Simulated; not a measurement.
**Collinear magnetic orders of Gd2BiO2**

Does Gd2BiO2 prefer parallel or opposed moments?

Main program and level: unnamed code; PBEsol with U = 6 eV on Gd f; plane-wave spin-polarised DFT, collinear, default PAW files, self-consistent single point.

### Step 1. Set-up

Symmetry: I4/mmm, No. 139, tetragonal system. The conventional cell has a = 3.912 Å, b = 3.912 Å, c = 13.630 Å, α = 90.00°, β = 90.00°, γ = 90.00°. Nearest to Gd lie 4 O at 2.26 Å. Bi has 8 Gd at 3.58 Å nearest. Nearest to O lie 4 Gd at 2.26 Å. Farther neighbours and most contacts between anions are not listed.

### Step 2. Run 1 (ferro ++)

The density is converged from the given moments; the state reached depends on that start.

All moments start parallel, the simplest order.

The input, input.yaml:

```yaml
crystal:
  lattice:
    - [-1.95599604, 1.95599604, 6.81515531]
    - [1.95599604, -1.95599604, 6.81515531]
    - [1.95599604, 1.95599604, -6.81515531]
  atoms:
    - { symbol: Gd, position: [0.66636983, 0.66636983, 0.0], spin: 7.0 }
    - { symbol: Gd, position: [0.33363017, 0.33363017, 0.0], spin: 7.0 }
    - { symbol: Bi, position: [0.0, 0.0, 0.0] }
    - { symbol: O, position: [0.75, 0.25, 0.5] }
    - { symbol: O, position: [0.25, 0.75, 0.5] }
magnetization:
  spin_polarized: true
kpoints:
  mp_grid: { grid: [10, 10, 10] }
hamiltonian:
  xc: pbesol
  hubbard:
    sites: [{ species: Gd, l: f, u_eff: 6.0 }]
    projectors: ortho-atomic
scf:
  occupations: { method: fermi_dirac, width: 0.05 }
  lower_state_search: "off"
checkpoint:
  write: ground.run
  compress: false
  write_wavefunctions: false
  write_every: 100000
```

The run is started by

```
$ dft run input.yaml --threads 4 --pin off --max-ram 8192MiB --backend cpu --events-out ev --progress --plain --runs-dir out
```

Numbers of over 12 decimals in the logs are rounded to 6 here.

What it wrote:

```text
basis.fft_grid_basis auto: the FFT boxes are laid along the combinations [[1, 0, 1], [0, 1, 1], [0, 0, 1]] of the cell's own vectors, 3.912, 3.912 and 7.355 Å long. The dense box has 27×27×50 points. Along the cell's own vectors, as sized, it would have 50×50×50, 3.43 times as many. Of the 16 symmetry operations that the crystal satisfies within crystal.symmetry.tolerance (time reversal apart; of a slab, those that k [...]
Engine: dft, aarch64-unknown-linux-gnu
Pseudopotentials: kind: paw
Pseudopotential: Gd, paw, valence charge 18, recommended cutoff 420 eV (normal), Gd.paw
Pseudopotential: Bi, paw, valence charge 15, recommended cutoff 420 eV (normal), Bi.paw
Pseudopotential: O, paw, valence charge 6, recommended cutoff 420 eV (normal), O.paw
Functional definition: PBEsol
  exchange = pbesol_x
  correlation = pbesol_c
Crystal: 5 atoms, lattice volume = 104.297 Å³
Basis set: ecut = 420 eV, 2035 PW (Γ), FFT grids on a1+a3, a2+a3, a3
Bands: 47, of which v1, the nominal top of the filled ones, is band 32 counted from 1 (31 counted from 0)
Symmetry: 16 space group operations
Space group: I4/mmm (ITA 139), of the structure as read, at distance tolerance 4.7e-5 Å
Magnetic group: BNS 139.531 (UNI 1191), of the structure as read, at distance tolerance 4.7e-5 Å
k-points: 102 of 1000
Non-local potential: Gd, projectors of the file, l = 0: 3, l = 1: 2, l = 2: 2, l = 3: 3
Non-local potential: Bi, projectors of the file, l = 0: 2, l = 1: 2, l = 2: 2, l = 3: 2
Non-local potential: O, projectors of the file, l = 0: 2, l = 1: 2, l = 2: 1
PAW form: soft (Blöchl's): semilocal exchange-correlation on the pseudo side does not see the compensation charge
PAW frozen core: Gd, regenerated for the run's functional, and the local potential with it (the file was generated under x = pbe(κ = 0.804, μ = 0.219515), c = pbe(β = 0.066725))
PAW frozen core: Bi, regenerated for the run's functional, and the local potential with it (the file was generated under x = pbe(κ = 0.804, μ = 0.219515), c = pbe(β = 0.066725))
PAW frozen core: O, regenerated for the run's functional, and the local potential with it (the file was generated under x = pbe(κ = 0.804, μ = 0.219515), c = pbe(β = 0.066725))
PAW one-centre angular grid: Gd, 590 points (default); XC on 64 Gauss nodes
PAW one-centre angular grid: Bi, 590 points (default); XC on 64 Gauss nodes
PAW one-centre angular grid: O, 110 points (default); XC on 64 Gauss nodes
Initial density: superposition of atomic densities (chi_scale 0.1, normalization cell, long waves kept (reshape's long-wave potential 0.26 eV rms))
Starting moments: Σ|m| = 14 μB on 2 of 5 sites
Initial wavefunctions: pseudopotential atomic-orbital guess
Functional: x = pbesol(κ = 0.804, μ = 0.123457), c = pbesol(β = 0.046)
SCF iter   1: F=—  HF=-31821.429646 eV  |F-HF|=—  |Δ(HF+E_count)|=         —  Δρ=2.20e-1 (↑2.09e-1 ↓2.20e-1)  dr2=4.06e0  dr2_m=4.29e1  M=14.098 μB ∫|m|=14.707 μB  β_m=1.00  ethr=3.10e-3  ⟨swp⟩=5.7  Hψ=33250  notcnv=0  defer=1
preconditioner: auto → Kerker (q_TF=auto, 2.508 Å⁻¹)  [metal: Δε(μ)=0.015 eV  Ē_g=14.858 eV  σ=0.050 eV  W_gap=0.07  n_scr=32 (ndim 8)  ℏωp=27.9 eV  f_vac=0.000  D(μ)=0.79/eV (n_scr^D=2)]
spin=Collinear: Kerker preconditioning applied to the charge; magnetization (m = ρ↑ − ρ↓) channel mixes plain (no charge-response kernel on spin).
SCF iter   2: F=—  HF=-31813.878949 eV  |F-HF|=—  |Δ(HF+E_count)|=    7.55e0  Δρ=2.83e-2 (↑2.15e-2 ↓2.83e-2)  dr2=1.11e0  dr2_m=2.89e-1  M=14.016 μB ∫|m|=14.402 μB  β_m=1.00  ethr=3.10e-3  ⟨swp⟩=2.9  Hψ=21128  notcnv=0  defer=537
SCF iter   3: F=—  HF=-31820.424580 eV  |F-HF|=—  |Δ(HF+E_count)|=    6.55e0  Δρ=1.01e-2 (↑1.01e-2 ↓7.02e-3)  dr2=3.05e-1  dr2_m=6.38e-3  M=14.011 μB ∫|m|=14.299 μB  β_m=1.00  ethr=1.76e-3  ⟨swp⟩=3.0  Hψ=17828  notcnv=0  defer=537
SCF iter   4: F=—  HF=-31824.163584 eV  |F-HF|=—  |Δ(HF+E_count)|=    3.74e0  Δρ=3.71e-3 (↑3.71e-3 ↓2.70e-3)  dr2=5.88e-2  dr2_m=2.11e-3  M=14.013 μB ∫|m|=14.276 μB  β_m=1.00  ethr=4.83e-4  ⟨swp⟩=3.0  Hψ=22459  notcnv=0  defer=683
SCF iter   5: F=—  HF=-31825.907592 eV  |F-HF|=—  |Δ(HF+E_count)|=    1.74e0  Δρ=2.52e-3 (↑2.52e-3 ↓1.99e-3)  dr2=3.05e-2  dr2_m=9.56e-4  M=14.014 μB ∫|m|=14.271 μB  β_m=0.30  ethr=9.33e-5  ⟨swp⟩=2.6  Hψ=19341  notcnv=0  defer=683
Mixer restart at iter 5: flushing history
spin-set hold released at iteration 5 (site moments contracting): the magnetisation degrees of freedom join the quasi-Newton model from the next iteration; the mixer history was flushed
SCF iter   6: F=—  HF=-31826.704827 eV  |F-HF|=—  |Δ(HF+E_count)|=   7.97e-1  Δρ=2.16e-3 (↑2.16e-3 ↓1.96e-3)  dr2=2.35e-2  dr2_m=1.53e-3  M=14.013 μB ∫|m|=14.268 μB  β_m=0.65  ethr=4.84e-5  ⟨swp⟩=3.0  Hψ=17067  notcnv=0  defer=683
SCF iter   7: F=—  HF=-31827.488198 eV  |F-HF|=—  |Δ(HF+E_count)|=   7.83e-1  Δρ=1.67e-3 (↑1.67e-3 ↓8.32e-4)  dr2=1.02e-2  dr2_m=1.10e-3  M=14.012 μB ∫|m|=14.263 μB  β_m=0.67  ethr=3.73e-5  ⟨swp⟩=2.9  Hψ=20068  notcnv=0  defer=683
SCF iter   8: F=—  HF=-31827.487132 eV  |F-HF|=—  |Δ(HF+E_count)|=   1.07e-3  Δρ=5.73e-4 (↑5.16e-4 ↓5.73e-4)  dr2=6.16e-3  dr2_m=7.79e-5  M=14.013 μB ∫|m|=14.265 μB  β_m=0.79  ethr=1.61e-5  ⟨swp⟩=2.3  Hψ=13096  notcnv=0  defer=631
SCF iter   9: F=—  HF=-31827.486529 eV  |F-HF|=—  |Δ(HF+E_count)|=   6.04e-4  Δρ=5.08e-4 (↑5.08e-4 ↓3.50e-4)  dr2=3.38e-3  dr2_m=3.26e-5  M=14.013 μB ∫|m|=14.265 μB  β_m=0.78  ethr=9.77e-6  ⟨swp⟩=2.0  Hψ=13069  notcnv=0  defer=629
SCF iter  10: F=—  HF=-31827.485648 eV  |F-HF|=—  |Δ(HF+E_count)|=   8.80e-4  Δρ=1.84e-4 (↑1.84e-4 ↓1.84e-4)  dr2=8.54e-4  dr2_m=1.72e-6  M=14.013 μB ∫|m|=14.266 μB  β_m=0.89  ethr=5.37e-6  ⟨swp⟩=2.9  Hψ=15028  notcnv=0  defer=629
SCF iter  11: F=—  HF=-31827.485440 eV  |F-HF|=—  |Δ(HF+E_count)|=   2.09e-4  Δρ=2.70e-4 (↑2.70e-4 ↓2.45e-4)  dr2=1.94e-4  dr2_m=1.07e-6  M=14.013 μB ∫|m|=14.266 μB  β_m=0.73  ethr=1.36e-6  ⟨swp⟩=2.0  Hψ=12208  notcnv=0  defer=629
SCF iter  12: F=—  HF=-31827.485382 eV  |F-HF|=—  |Δ(HF+E_count)|=   5.73e-5  Δρ=3.81e-5 (↑3.71e-5 ↓3.81e-5)  dr2=9.86e-6  dr2_m=1.08e-7  M=14.013 μB ∫|m|=14.266 μB  β_m=0.87  ethr=3.07e-7  ⟨swp⟩=2.0  Hψ=13619  notcnv=0  defer=618
SCF iter  13: F=—  HF=-31827.485383 eV  |F-HF|=—  |Δ(HF+E_count)|=   4.62e-7  Δρ=1.12e-5 (↑1.01e-5 ↓1.12e-5)  dr2=8.04e-7  dr2_m=4.69e-9  M=14.013 μB ∫|m|=14.265 μB  β_m=0.93  ethr=1.57e-8  ⟨swp⟩=2.0  Hψ=15091  notcnv=0  defer=618
iter 14 met the thresholds in force, and the SCF goes on: an eigenvalue changes by 0.79 meV, over its tolerance of 0.50 meV (output.eigenvalues, Limitations)
SCF iter  14: F=-31827.485383 eV  HF=-31827.485383 eV  |F-HF|=8.46e-9  |Δ(HF+E_count)|=   1.08e-9  Δρ=2.27e-6 (↑2.27e-6 ↓2.07e-6)  dr2=2.95e-8  dr2_m=7.78e-10  M=14.013 μB ∫|m|=14.265 μB  β_m=0.97  ethr=1.59e-10  ⟨swp⟩=2.0  Hψ=26517  notcnv=0
SCF iter  15: F=-31827.485383 eV  HF=-31827.485383 eV  |F-HF|=2.62e-10  |Δ(HF+E_count)|=   9.33e-9  Δρ=9.26e-7 (↑7.28e-7 ↓9.26e-7)  dr2=1.91e-9  dr2_m=1.51e-10  M=14.013 μB ∫|m|=14.265 μB  ethr=4.68e-11  ⟨swp⟩=1.0  Hψ=25803  notcnv=0
SCF 1 converged in 15 iterations: F = -31827.485383 eV  dr2 = 1.91e-9
  greatest PAW one-centre occupation: 0.999 electrons in one spin orbital (limit 2), on the Gd atom at site 1 (counted from 0), in its partial waves of l = 0
SCF converged after 15 iterations
an eigenvalue changed by more than its tolerance at an iteration that met the thresholds in force, so the SCF went on 1 time: the last check found none over its tolerance
Magnetization: 14.0134 μB (38.5067 up, 24.4933 down)
Absolute magnetization: 14.2661 μB (∫|ρ↑−ρ↓|, with the PAW one-centre terms)
Spin contamination: 0.0281 ħ² per cell (⟨S²⟩ above its minimum at these occupations)
Per-site moments (μB) at R_I (Å): [(6.843496, 0.933864), (6.843496, 0.933864), (-0.034327, 1.475469), (-0.038715, 0.933864), (-0.038715, 0.933864)]
Free energy (F): -31827.485383 eV
Harris-Foulkes:  -31827.485383 eV  (|F-HF|=2.62e-10)
Internal energy: -31827.479935 eV  (E = F + TS)
E sigma→0 (E₀):  -31827.482659 eV
Entropy (-TS):   -0.005448 eV (-1.090 meV/atom)
Fermi energy:    12.313347 eV
--- Per-component energies (eV) ---
  E_band       = -152.136852
  E_kinetic    = 1464.833942
  E_local      = -6776.360308  (includes V_loc(G=0)·N_el)
  E_nonlocal   = 1234.106975
  E_hartree    = 2687.097057
  E_xc         = -762.575593
  E_vxc        = -840.363525  (∫ρ·V_xc dr)
  E_hubbard    = 0.395353  (on-site DFT+U / exact-exchange correction)
  E_vhub       = -41.508337  (the Hubbard potential's part of the band-sum identity)
  E_paw        = -23505.528046  (= ΣΔE_a)
  E_vpaw       = -567.044462  (= ΣTr[D̂ρ^β])
  E_aug_tail   = 0.004394  (compensation charges beyond the density's cutoff)
  E_ewald      = -6170.936381
  E_core_change = 1.482670  (= ΣΔE_core)
  E_smearing   = -0.005448  (= −TS)
  E_closure    = 0.000000  (closes the sum)
  Σ components = -31827.485383   (vs F -31827.485383, Δ=0.00e0)
Occupation matrices written to <dir>
```

Elapsed: 35 s, on 4 threads of Arm Neoverse V1, shared host; peak memory 1.1 GiB; 2.2 min of CPU time.

Site moment by atom:

| atom | site moment (μB) |
| --- | --- |
| Gd1 | 6.84 |
| Gd2 | 6.84 |
| Bi3 | -0.03 |
| O4 | -0.04 |
| O5 | -0.04 |

The run ends ferromagnetic, with moments up to 6.84 μB.

### Step 3. Run 2 (antiferro +−)

Now an order with opposed moments, at the same cutoff and smearing.

input.yaml: that of step 2 with these lines changed.

```diff
@@ -7,3 +7,3 @@
     - { symbol: Gd, position: [0.66636983, 0.66636983, 0.0], spin: 7.0 }
-    - { symbol: Gd, position: [0.33363017, 0.33363017, 0.0], spin: 7.0 }
+    - { symbol: Gd, position: [0.33363017, 0.33363017, 0.0], spin: -7.0 }
     - { symbol: Bi, position: [0.0, 0.0, 0.0] }
@@ -28 +28,6 @@
   write_every: 100000
+output:
+  write_density: true
+  write_potential: true
+  elf: true
+  volumetric_format: npy
```

What it wrote:

```text
[...]
Crystal: 5 atoms, lattice volume = 104.297 Å³
Basis set: ecut = 420 eV, 2035 PW (Γ), FFT grids on a1−a2, a2, a1+a3
Bands: 47, of which v1, the nominal top of the filled ones, is band 32 counted from 1 (31 counted from 0)
Symmetry: 8 space group operations
[...]
k-points: 102 of 1000 (time reversal used)
[...]
Starting moments: Σ|m| = 14 μB on 2 of 5 sites
Starting magnetic order: antiferromagnet; an inversion exchanges its spin sublattices: spin-degenerate at every k-point
[...]
SCF iter   1: F=—  HF=-31821.751739 eV  |F-HF|=—  |Δ(HF+E_count)|=         —  Δρ=2.15e-1 (↑2.15e-1 ↓2.15e-1)  dr2=4.14e0  dr2_m=4.30e1  M=-0.000 μB ∫|m|=14.785 μB  β_m=1.00  ethr=3.10e-3  ⟨swp⟩=5.8  Hψ=34750  notcnv=0  defer=12
[...]
spin=Collinear: Resta preconditioning applied to the charge; magnetization (m = ρ↑ − ρ↓) channel mixes plain (no charge-response kernel on spin).
SCF iter   2: F=—  HF=-31813.827953 eV  |F-HF|=—  |Δ(HF+E_count)|=    7.92e0  Δρ=2.31e-2 (↑2.31e-2 ↓2.31e-2)  dr2=7.42e-1  dr2_m=2.61e-1  M=0.000 μB ∫|m|=14.445 μB  β_m=1.00  ethr=3.10e-3  ⟨swp⟩=3.0  Hψ=21636  notcnv=0  defer=556
[...]
SCF iter  12: F=-31827.493458 eV  HF=-31827.493458 eV  |F-HF|=1.09e-9  |Δ(HF+E_count)|=   6.03e-7  Δρ=3.80e-6 (↑3.79e-6 ↓3.80e-6)  dr2=9.58e-8  dr2_m=2.72e-9  M=0.000 μB ∫|m|=14.268 μB  ethr=1.59e-10  ⟨swp⟩=11.5  Hψ=50036  notcnv=0
SCF 1 converged in 12 iterations: F = -31827.493458 eV  dr2 = 9.58e-8
[...]
SCF converged after 12 iterations
Magnetization: 0.0000 μB (31.5000 up, 31.5000 down)
Absolute magnetization: 14.2690 μB (∫|ρ↑−ρ↓|, with the PAW one-centre terms)
[...]
Per-site moments (μB) at R_I (Å): [(6.847655, 0.933864), (-6.847655, 0.933864), (4.239797268812382e-9, 1.475469), (2.053761054844969e-8, 0.933864), (2.0537610683856374e-8, 0.933864)]
Free energy (F): -31827.493458 eV
[...]
Internal energy: -31827.488085 eV  (E = F + TS)
E sigma→0 (E₀):  -31827.490772 eV
Entropy (-TS):   -0.005374 eV (-1.075 meV/atom)
Fermi energy:    12.310601 eV
[...]
--- Band table (eV; the first three rows and the last of 204) ---
  k-point 0 ↑: bands = [... 28 lower, 8.9370, 10.9388, 13.0590, 13.0590, 14.1444, 14.4930, 15.0298, 15.0473, ... 11 higher]
  k-point 1 ↑: bands = [... 28 lower, 9.0007, 10.9663, 12.0526, 12.4635, 14.4572, 15.0674, 15.0903, 15.2704, ... 11 higher]
  k-point 2 ↑: bands = [... 28 lower, 9.1315, 10.8928, 10.9638, 11.4188, 14.5517, 15.0774, 15.0889, 15.3163, ... 11 higher]
  k-point 101 ↓: bands = [... 28 lower, 8.9807, 9.6635, 12.9801, 12.9801, 14.0097, 14.7279, 15.0465, 15.4718, ... 11 higher]
Occupation matrices written to <dir>
```

The job ended after 64 s (4 threads; peak memory 1.1 GiB; 4.2 min of CPU time).

Site moment by atom:

| atom | site moment (μB) |
| --- | --- |
| Gd1 | 6.85 |
| Gd2 | -6.85 |
| Bi3 | 0.00 |
| O4 | 0.00 |
| O5 | 0.00 |

The run ends antiferromagnetic, with moments up to 6.85 μB, 1.62 meV an atom below the first run in free energy.

Spin density in the ac plane of the conventional cell at fractional y = 0.000, with atoms of Gd and Bi and O within 0.2 Å of it.

Values in e/Å³, 24 rows by 14 columns, each cell a mean:
```
  0   0   0   0   0   0   0   0   0   0   0   0   0   0
  0   0   0   0   0   0   0   0   0   0   0   0   0   0
  0   0   0   0   0   0   0   0   0   0   0   0   0   0
  0   0   0   0   0   0   0   0   0   0   0   0   0   0
  0   0   0   0   0   0   0   0   0   0   0   0   0   0
  0   0   0   0   0   0   0   0   0   0   0   0   0   0
  1   1   0   0   0   0   0   0   0   0   0   0   0   1
 11   6   2   0   0   0   0   0   0   0   0   1   3   9
  8   4   1   0   0   0   0   0   0   0   0   0   2   6
  0   0   0   0   0   0   0   0   0   0   0   0   0   0
  0   0   0   0   0   0   0   0   0   0   0   0   0   0
  0   0   0   0   0   0   0   0   0   0   0   0   0   0
  0   0   0   0   0   0   0   0   0   0   0   0   0   0
  0   0   0   0   0   0   0   0   0   0   0   0   0   0
 -1  -1   0   0   0   0   0   0   0   0   0   0   0  -1
-11  -6  -2   0   0   0   0   0   0   0   0  -1  -3  -9
 -8  -4  -1   0   0   0   0   0   0   0   0   0  -2  -6
  0   0   0   0   0   0   0   0   0   0   0   0   0   0
  0   0   0   0   0   0   0   0   0   0   0   0   0   0
  0   0   0   0   0   0   0   0   0   0   0   0   0   0
  0   0   0   0   0   0   0   0   0   0   0   0   0   0
  0   0   0   0   0   0   0   0   0   0   0   0   0   0
  0   0   0   0   0   0   0   0   0   0   0   0   0   0
  0   0   0   0   0   0   0   0   0   0   0   0   0   0
```
Columns run along a (3.9 Å), rows up along c (13.6 Å), edges of the conventional cell, whose origin can differ from the input's. Atoms in or near the plane, at fractional coordinates: Gd at (0.00, 0.67), Gd at (0.00, 0.33), Bi at (0.00, 0.00), O at (0.50, 0.75), O at (0.50, 0.25).

Valence density in the ac plane of the conventional cell at fractional y = 0.000, with atoms of Gd and Bi and O within 0.2 Å of it. It is the smooth field of the valence electrons, not physical close to the nuclei.

Values in e/Å³, 24 rows by 14 columns, each cell a mean:
```
 6  5  3  1  0  0  0  0  0  0  0  1  3  5
 1  1  1  0  0  0  0  0  0  0  0  0  1  1
 0  0  0  0  0  0  0  0  0  0  0  0  0  0
 0  0  0  0  0  0  0  0  0  0  0  0  0  0
 0  0  0  0  0  1  1  1  1  0  0  0  0  0
 0  0  0  0  1  2  5  6  4  2  0  0  0  0
 3  2  1  1  1  2  4  5  3  1  1  1  1  2
11  8  4  1  0  0  0  1  0  0  1  2  6 10
 9  7  3  1  0  0  0  0  0  0  0  2  5  8
 1  1  1  0  0  0  0  0  0  0  0  0  1  1
 0  0  0  0  0  0  0  0  0  0  0  0  0  0
 0  0  0  0  0  0  0  0  0  0  0  0  0  0
 0  0  0  0  0  0  0  0  0  0  0  0  0  0
 0  0  0  0  0  0  0  0  0  0  0  0  0  0
 3  2  1  0  0  0  0  0  0  0  0  1  1  2
11  8  4  1  0  0  0  0  0  0  1  2  6 10
 9  7  3  1  0  1  1  1  1  1  1  2  4  8
 1  1  1  0  1  3  5  6  4  2  1  0  1  1
 0  0  0  0  1  2  4  5  3  1  0  0  0  0
 0  0  0  0  0  0  0  1  0  0  0  0  0  0
 0  0  0  0  0  0  0  0  0  0  0  0  0  0
 0  0  0  0  0  0  0  0  0  0  0  0  0  0
 2  2  1  0  0  0  0  0  0  0  0  1  1  2
 7  6  3  1  0  0  0  0  0  0  1  2  4  6
```
Columns run along a (3.9 Å), rows up along c (13.6 Å), edges of the conventional cell, whose origin can differ from the input's. Atoms in or near the plane, at fractional coordinates: Gd at (0.00, 0.67), Gd at (0.00, 0.33), Bi at (0.00, 0.00), O at (0.50, 0.75), O at (0.50, 0.25).

ELF in the ac plane of the conventional cell at fractional y = 0.000, with atoms of Gd and Bi and O within 0.2 Å of it. It is the smooth field of the valence electrons, not physical close to the nuclei.

Ten even steps from '0' (0.04) to '9' (0.81), each cell a mean:
```
12454432345431
55565432356655
66653211124566
22111122211112
00025788864100
10148986897201
87526988984368
69962367523898
79961001003898
66420011101356
00011222221000
11122222222211
01122222222110
11101122211011
88631000001578
59972012104897
89842588743698
65327986895246
00048988996200
00013567652100
43311111111234
66664211235666
44555432355554
11344432344421
```
Columns run along a (3.9 Å), rows up along c (13.6 Å), edges of the conventional cell, whose origin can differ from the input's. Atoms in or near the plane, at fractional coordinates: Gd at (0.00, 0.67), Gd at (0.00, 0.33), Bi at (0.00, 0.00), O at (0.50, 0.75), O at (0.50, 0.25).

### Step 4. Start 3: antiferro q=(1/2,1/2,1/2) +−−+

Wavevectors q are in fractions of the reciprocal vectors of the first cell as typed.

This order needs a doubled cell of 10 atoms.

input.yaml, the sections that differ from step 3:

```yaml
crystal:
  lattice:
    - [-3.91199208, 3.91199208, 13.63031062]
    - [0.0, 0.0, 13.63031062]
    - [0.0, 3.91199208, 0.0]
  atoms:
    - { symbol: Gd, position: [0.0, 0.66636983, 0.0], spin: 7.0 }
    - { symbol: Gd, position: [0.5, 0.66636983, 0.0], spin: -7.0 }
    - { symbol: Gd, position: [0.0, 0.33363017, 0.0], spin: -7.0 }
    - { symbol: Gd, position: [0.5, 0.33363017, 0.0], spin: 7.0 }
    - { symbol: Bi, position: [0.0, 0.0, 0.0] }
    - { symbol: Bi, position: [0.5, 0.0, 0.0] }
    - { symbol: O, position: [0.0, 0.25, 0.5] }
    - { symbol: O, position: [0.5, 0.25, 0.5] }
    - { symbol: O, position: [0.5, 0.75, 0.5] }
    - { symbol: O, position: [0.0, 0.75, 0.5] }
kpoints:
  mp_grid: { grid: [5, 10, 10] }
# magnetization, hamiltonian, scf, checkpoint: as in step 3
# output: removed
```

What it wrote:

```text
[...]
Crystal: 10 atoms, lattice volume = 208.594 Å³
Basis set: ecut = 420 eV, 4101 PW (Γ)
Bands: 93, of which v1, the nominal top of the filled ones, is band 63 counted from 1 (62 counted from 0)
Symmetry: 16 space group operations
[...]
k-points: 63 of 500
[...]
Starting moments: Σ|m| = 28 μB on 4 of 10 sites
[...]
Free energy (F): -63654.976396 eV
[...]
Internal energy: -63654.965671 eV  (E = F + TS)
E sigma→0 (E₀):  -63654.971034 eV
Entropy (-TS):   -0.010725 eV (-1.073 meV/atom)
Fermi energy:    12.310925 eV
[...]
Occupation matrices written to <dir>
[key lines of the parts left out:]
SCF converged after 15 iterations
Magnetization: 0.0000 μB (63.0000 up, 63.0000 down)
```

Wall time 55 s (4 threads); peak memory 2.3 GiB; 3.5 min of CPU time.

Site moment by atom:

| atom | site moment (μB) |
| --- | --- |
| Gd1 | 6.85 |
| Gd2 | -6.85 |
| Gd3 | -6.85 |
| Gd4 | 6.85 |
| Bi5 | 0.00 |
| Bi6 | 0.00 |
| O7 | 0.04 |
| O8 | -0.04 |
| O9 | 0.04 |
| O10 | -0.04 |

The run ends antiferromagnetic, with moments up to 6.85 μB, 0.563 meV an atom below the first run in free energy.

[end of part 1 of 2]

[Logs and program files are shortened in this print: banners, set-up blocks, solver, clock and traceback lines can be left out without a mark of their own.]

[Logs are printed without paths, hosts, clocks, repeated set-up lines and the standing remarks that a program may print on its own settings, such as how far it seeks lower states.]

[Hosts, paths, dates, database ids (printed as entryN), source tags and the programs' standing remarks are cut or masked in the printed files.]

[Where a cell is said to come from a database of computed structures, the database is the Materials Project.]
